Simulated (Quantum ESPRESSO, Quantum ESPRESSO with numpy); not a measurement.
**Band extrema and thermoelectric coefficients of NaHO**

Wanted: the gap, valleys, effective masses and constant-relaxation-time transport of NaHO.

Program: Quantum ESPRESSO 7.5. Level of theory: DFT PBEsol, scalar-relativistic, plane waves, GBRV ultrasoft pseudopotentials. Results are calculated unless marked as measured.

Report form: the programs' logs are mostly left out.

### Step 1. Starting point

Symmetry: R3m, No. 160, trigonal system. The conventional cell has a = 3.811 Å, b = 3.811 Å, c = 7.622 Å, α = 90.00°, β = 90.00°, γ = 120.00°. Nearest to Na lie 3 H at 2.26 Å and 6 O at 2.44 to 2.65 Å. Nearest to H lie 1 O at 0.97 Å and 3 Na at 2.26 Å. Nearest to O lie 1 H at 0.97 Å and 6 Na at 2.44 to 2.65 Å. Farther neighbours and most contacts between anions are not listed.

### Step 2. A first look on a coarse mesh

A cheap first run: it tells metal from semiconductor and sets the mesh and the occupations of what follows.

File probe.in:

```
&CONTROL
  calculation = 'scf'
  prefix      = 'x'
  outdir      = './tmp'
  pseudo_dir  = './pseudo'
  tprnfor     = .true.
  tstress     = .true.
  verbosity   = 'high'
/
&SYSTEM
  ibrav       = 0
  nat         = 3
  ntyp        = 3
  ecutwfc     = 45.0
  ecutrho     = 270.0
  occupations = 'smearing'
  smearing    = 'gaussian'
  degauss     = 0.01
/
&ELECTRONS
  conv_thr         = 1.0d-07
  mixing_beta      = 0.7
  electron_maxstep = 100
/
ATOMIC_SPECIES
 Na     22.9898  Na.upf
 H       1.0080  H.upf
 O      15.9990  O.upf
CELL_PARAMETERS angstrom
     1.905653039    1.100229295    2.540512000
    -1.905653039    1.100229295    2.540512000
     0.000000000   -2.200458591    2.540512000
ATOMIC_POSITIONS crystal
 Na     0.014030000   0.014030000   0.014030000
 H      0.613306000   0.613306000   0.613306000
 O      0.485869000   0.485869000   0.485869000
K_POINTS automatic
 6 6 6 0 0 0
```

Command:

```sh
> OMP_NUM_THREADS=1 mpirun -n 4 pw.x -nk 4 -in probe.in > probe.out
```

Run time: 2.2 s. Hardware: 4 MPI ranks of Arm Neoverse V2, shared host; peak memory 0.08 GiB.

A gap read on the k-mesh alone can miss the band edges.

Numbers from this step:

```
free energy                  : -1750.7445 eV
energy per atom              : -583.5815 eV
volume per atom              : 10.65 Å³
pressure                     : -1.051 GPa
gap on the ground-state mesh : 3.206 eV
```

Force by atom:

| atom | x (eV/Å) | y (eV/Å) | z (eV/Å) | size |
| --- | --- | --- | --- | --- |
| Na1 | 0.000 | 0.000 | 0.078 | 0.078 |
| H2 | 0.000 | 0.000 | 0.622 | 0.622 |
| O3 | 0.000 | 0.000 | -0.700 | 0.700 |

The cell starts stretched (-1.1 GPa), and the mesh shows a gap of 3.21 eV.

### Step 3. Relaxation

Band edges move by tens of meV for each per cent of volume, so cell and ions are relaxed before anything is read from the bands.

File relax.in:

```
&CONTROL
  calculation   = 'vc-relax'
  prefix        = 'x'
  outdir        = './tmp'
  pseudo_dir    = './pseudo'
  tprnfor       = .true.
  tstress       = .true.
  forc_conv_thr = 2.0d-05
  etot_conv_thr = 1.0d-07
  nstep         = 40
/
&SYSTEM
  ibrav       = 0
  nat         = 3
  ntyp        = 3
  ecutwfc     = 45.0
  ecutrho     = 270.0
  occupations = 'fixed'
  nbnd        = 10
/
&ELECTRONS
  conv_thr         = 1.0d-11
  mixing_beta      = 0.7
  electron_maxstep = 100
/
&IONS
/
&CELL
  press_conv_thr = 0.1
/
ATOMIC_SPECIES
 Na     22.9898  Na.upf
 H       1.0080  H.upf
 O      15.9990  O.upf
CELL_PARAMETERS angstrom
     1.905653039    1.100229295    2.540512000
    -1.905653039    1.100229295    2.540512000
     0.000000000   -2.200458591    2.540512000
ATOMIC_POSITIONS crystal
 Na     0.014030000   0.014030000   0.014030000
 H      0.613306000   0.613306000   0.613306000
 O      0.485869000   0.485869000   0.485869000
K_POINTS automatic
 9 9 9 0 0 0
```

Command:

```sh
> OMP_NUM_THREADS=1 mpirun -n 4 pw.x -nk 4 -in relax.in > relax.out
```

Run time: 64 s. Hardware: 4 MPI ranks; peak memory 0.08 GiB.

Step by step (22 of 24):

| step | energy less that of the first step (eV) | largest force (eV/Å) | volume (Å³) |
| --- | --- | --- | --- |
| 1 | 0.0000 | 0.7012 | 31.96 |
| 2 | -0.0004 | 0.7731 | 31.78 |
| 3 | -0.0100 | 0.1241 | 31.47 |
| 4 | -0.0144 | 0.1934 | 30.95 |
| 5 | -0.0171 | 0.1894 | 30.28 |
| 6 | -0.0176 | 0.0686 | 30.12 |
| 8 | -0.0179 | 0.0410 | 30.08 |
| 9 | -0.0181 | 0.0600 | 30.07 |
| 10 | -0.0183 | 0.0627 | 30.06 |
| 11 | -0.0185 | 0.0360 | 30.06 |
| 12 | -0.0185 | 0.0184 | 30.07 |
| 13 | -0.0185 | 0.0064 | 30.07 |
| 14 | -0.0185 | 0.0097 | 30.08 |
| 15 | -0.0185 | 0.0125 | 30.08 |
| 16 | -0.0185 | 0.0145 | 30.08 |
| 17 | -0.0185 | 0.0158 | 30.09 |
| 19 | -0.0185 | 0.0137 | 30.11 |
| 20 | -0.0185 | 0.0076 | 30.13 |
| 21 | -0.0185 | 0.0038 | 30.13 |
| 22 | -0.0185 | 0.0011 | 30.13 |
| 23 | -0.0185 | 0.0000 | 30.13 |
| 24 | -0.0171 | 0.0005 | 30.13 |

| conventional cell, symmetrised | before | after | change |
| --- | --- | --- | --- |
| a (Å) | 3.811 | 3.757 | -1.4 % |
| b (Å) | 3.811 | 3.757 | -1.4 % |
| c (Å) | 7.622 | 7.393 | -3.0 % |
| volume (Å³/atom) | 10.65 | 10.04 | -5.7 % |

The atoms that moved most (Å, as changes of fractional coordinates times the final cell):

| atom | dx | dy | dz | length |
| --- | --- | --- | --- | --- |
| O3 | 0.000 | 0.000 | -0.032 | 0.032 |
| Na1 | 0.000 | 0.000 | 0.023 | 0.023 |
| H2 | 0.000 | 0.000 | 0.009 | 0.009 |

Final coordinates:

```
Na H O
1.0
     1.87859    1.08460    2.46425
    -1.87859    1.08460    2.46425
     0.00000   -2.16920    2.46425
Na H O
1 1 1
Direct
  0.01709 0.01709 0.01709
  0.61455 0.61455 0.61455
  0.48157 0.48157 0.48157
```

Numbers from this step:

```yaml
free_energy: -1750.7616 eV
energy_per_atom: -583.5872 eV
volume_per_atom: 10.04 Å³
pressure: 0.03867 GPa
gap_on_the_ground_state_mesh: 3.357 eV
```

The relaxation ends with a largest force of 4.7e-4 eV/Å.

### Step 4. Ground state

The self-consistent density of the unstrained cell, on which its band runs build.

File scf.in:

```
&CONTROL
  calculation = 'scf'
  prefix      = 'x'
  outdir      = './tmp'
  pseudo_dir  = './pseudo'
  tprnfor     = .true.
  tstress     = .true.
/
&SYSTEM
  ibrav       = 0
  nat         = 3
  ntyp        = 3
  ecutwfc     = 45.0
  ecutrho     = 270.0
  occupations = 'fixed'
  nbnd        = 10
/
&ELECTRONS
  conv_thr         = 1.0d-12
  mixing_beta      = 0.7
  electron_maxstep = 100
/
ATOMIC_SPECIES
 Na     22.9898  Na.upf
 H       1.0080  H.upf
 O      15.9990  O.upf
CELL_PARAMETERS angstrom
     1.878585722    1.084601972    2.464247076
    -1.878585722    1.084601972    2.464247076
     0.000000000   -2.169203944    2.464247076
ATOMIC_POSITIONS crystal
 Na     0.017085973   0.017085973   0.017085973
 H      0.614552942   0.614552942   0.614552942
 O      0.481566085   0.481566085   0.481566085
K_POINTS automatic
 9 9 9 0 0 0
```

Command:

```sh
> OMP_NUM_THREADS=1 mpirun -n 4 pw.x -nk 4 -in scf.in > scf.out
```

Elapsed: 4.6 s, on 4 MPI ranks; peak memory 0.09 GiB.

This step gave:

```yaml
pressure: 0.03767 GPa
```

At this level the gap is 3.36 eV on the k-mesh of the self-consistent run, which can miss the band edges.

### Step 5. Bands over the whole zone

A mesh of 12×12×12 points at fixed density shows where the extrema lie and feeds the interpolation.

nscf.in, as its differences from scf.in of step 4:

```diff
@@ -1,3 +1,4 @@
 &CONTROL
-  calculation = 'scf'
+  verbosity = 'high'
+  calculation = 'nscf'
   prefix      = 'x'
@@ -5,6 +6,5 @@
   pseudo_dir  = './pseudo'
-  tprnfor     = .true.
-  tstress     = .true.
 /
 &SYSTEM
+  nbnd = 17
   ibrav       = 0
@@ -15,5 +15,6 @@
   occupations = 'fixed'
-  nbnd        = 10
 /
 &ELECTRONS
+  diago_full_acc = .true.
+  diago_thr_init = 1.0d-9
   conv_thr         = 1.0d-12
@@ -35,2 +36,2 @@
 K_POINTS automatic
- 9 9 9 0 0 0
+ 12 12 12 0 0 0
```

Command:

```sh
> OMP_NUM_THREADS=1 mpirun -n 4 pw.x -nk 4 -in nscf.in > nscf.out
```

It took 6.5 s on 4 MPI ranks; peak memory 0.09 GiB; 26 s of CPU time.

This step gave:

```
gap on the band mesh : 3.357 eV
```

### Step 6. Bands along a path

Eigenvalues along a path through the zone show the dispersion between the points of the mesh.

A path through the symmetry points, for the eye.

bands.in, as its differences from nscf.in of step 5:

```diff
@@ -2,3 +2,3 @@
   verbosity = 'high'
-  calculation = 'nscf'
+  calculation = 'bands'
   prefix      = 'x'
@@ -35,3 +35,12 @@
  O      0.481566085   0.481566085   0.481566085
-K_POINTS automatic
- 12 12 12 0 0 0
+K_POINTS crystal
+ 59
+   0.000000000  0.000000000  0.000000000 1
+   0.062500000  0.062500000  0.062500000 1
+   0.125000000  0.125000000  0.125000000 1
+   0.187500000  0.187500000  0.187500000 1
+   0.250000000  0.250000000  0.250000000 1
+   0.312500000  0.312500000  0.312500000 1
+   0.375000000  0.375000000  0.375000000 1
+   0.437500000  0.437500000  0.437500000 1
+      [... 51 more points cut here ...]
```

Command:

```sh
> OMP_NUM_THREADS=1 mpirun -n 4 pw.x -nk 4 -in bands.in > bands.out
```

Wall time 2.7 s (4 MPI ranks); peak memory 0.09 GiB.

The electronic bands at the labelled points (eV, zero at the Fermi or highest occupied level of the dense run; v1 is the highest filled band, c1 the lowest empty one):

| point | v3 | v2 | v1 | c1 |
| --- | --- | --- | --- | --- |
| Γ | -3.23 | 0.00 | 0.00 | 3.36 |
| halfway | -4.38 | -0.32 | -0.32 | 5.77 |
| T | -5.23 | -0.61 | -0.61 | 7.18 |
| halfway | -5.07 | -0.78 | -0.66 | 7.65 |
| H2 | -4.68 | -0.97 | -0.83 | 8.27 |
| jump to H0 | -4.68 | -0.97 | -0.83 | 8.27 |
| halfway | -4.22 | -1.22 | -0.62 | 7.45 |
| L | -4.16 | -1.35 | -0.11 | 6.43 |
| halfway | -3.66 | -0.91 | -0.05 | 5.00 |
| Γ | -3.23 | 0.00 | 0.00 | 3.36 |
| halfway | -3.69 | -1.27 | -0.25 | 5.76 |
| S0 | -4.43 | -1.11 | -0.61 | 7.91 |
| jump to S2 | -4.43 | -1.11 | -0.61 | 7.91 |
| halfway | -4.53 | -0.92 | -0.65 | 7.99 |
| F | -4.56 | -0.84 | -0.67 | 7.99 |
| halfway | -4.00 | -0.57 | -0.45 | 5.78 |
| Γ | -3.23 | 0.00 | 0.00 | 3.36 |

The path shows a direct gap of 3.36 eV (valence top at Γ, conduction bottom at Γ).

### Step 7. Curvature at the band edges

Central differences along 13 directions give the curvature at each extremum. Two step lengths are used, which the caption names.

bands.in, as its differences from that of step 6:

```diff
@@ -36,11 +36,11 @@
 K_POINTS crystal
- 59
+ 106
    0.000000000  0.000000000  0.000000000 1
-   0.062500000  0.062500000  0.062500000 1
-   0.125000000  0.125000000  0.125000000 1
-   0.187500000  0.187500000  0.187500000 1
-   0.250000000  0.250000000  0.250000000 1
-   0.312500000  0.312500000  0.312500000 1
-   0.375000000  0.375000000  0.375000000 1
-   0.437500000  0.437500000  0.437500000 1
-      [... 51 more points cut here ...]
+   0.002391890 -0.002391890  0.000000000 1
+   0.001380958  0.001380958 -0.002761916 1
+   0.003137577  0.003137577  0.003137577 1
+   0.002667806 -0.000714837 -0.001952970 1
+   0.000714837 -0.002667806  0.001952970 1
+   0.003909923  0.000527280  0.002218602 1
+  -0.000527280 -0.003909923 -0.002218602 1
+      [... 98 more points cut here ...]
```

Elapsed: 3.5 s, on 4 MPI ranks; peak memory 0.09 GiB.

This step gave:

```yaml
gap: 3.357 eV
least_direct_gap_at_the_extrema: 3.357 eV
```

Principal masses from central differences at 0.008 and 0.03 1/Å; none where several bands meet, where no mass tensor could be fitted or where the gap at the point is too small for a parabola; 0.04 and 0.08 1/Å away from Γ, extrapolated to zero step, since the plane-wave count jumps with k. Band extrema:

| band | point | k1 | k2 | k3 | valleys in the zone | degeneracy | E - E_VBM (eV) | direct gap there (eV) | m1 (m_e) | m2 (m_e) | m3 (m_e) | DOS mass of one valley (m_e) | conductivity mass (m_e) | non-parabolicity (1/eV) |
| --- | --- | --- | --- | --- | --- | --- | --- | --- | --- | --- | --- | --- | --- | --- |
| conduction | Γ | 0 | 0 | 0 | 1 | 1 | 3.357 | 3.357 | 0.407 | 0.407 | 0.476 | 0.429 | 0.428 | - |
| valence | Γ | 0 | 0 | 0 | 1 | 2 | 0 | 3.357 | - | - | - | - | - | - |

Cartesian directions of the cell. Directional masses, by row:

| band | point | branch from the edge | offset from the edge (eV) | m along 100 (m_e) | m along 010 (m_e) | m along 001 (m_e) | m along 110 (m_e) | m along 101 (m_e) | m along 011 (m_e) | m along 111 (m_e) |
| --- | --- | --- | --- | --- | --- | --- | --- | --- | --- | --- |
| conduction | Γ | 1 | 0 | 0.407 | 0.407 | 0.476 | 0.407 | 0.439 | 0.439 | 0.428 |
| valence | Γ | 1 | 0 | 5.79 | 5.7 | 3.71 | 5.8 | 5.34 | 2.58 | 12.2 |
| valence | Γ | 2 | 0 | 0.558 | 0.558 | 3.71 | 0.558 | 0.942 | 1.17 | 0.713 |

Band alignment, in eV, zero at the valence-band maximum:

|  | energy (eV) |
| --- | --- |
| conduction Γ | 3.36 |
| valence Γ | 0.00 |
| valence Γ | 0.00 |

The refined gap is 3.357 eV, within a few meV of the value on the ground-state mesh.

### Step 8. Transport from the interpolated bands

Boltzmann transport with one relaxation time: doping only moves the chemical potential, and τ drops out of the Seebeck and Hall coefficients.

This step: DFT PBEsol, scalar-relativistic, plane waves, GBRV ultrasoft pseudopotentials (Quantum ESPRESSO with numpy post-processing).

This step gave:

- hole density-of-states mass at 300 K: 7.94 m_e, all valleys
- electron density-of-states mass at 300 K: 0.435 m_e, all valleys; rough where light
- gap used: 3.357 eV

[end of part 1 of 2]

[Launcher and loader lines and one remark on files are left out of these logs.]

[Logs are printed without paths, hosts, clocks, repeated set-up lines and the standing remarks that a program may print on its own settings, such as how far it seeks lower states.]

[Hosts, paths, dates, database ids (printed as entryN), source tags and the programs' standing remarks are cut or masked in the printed files.]
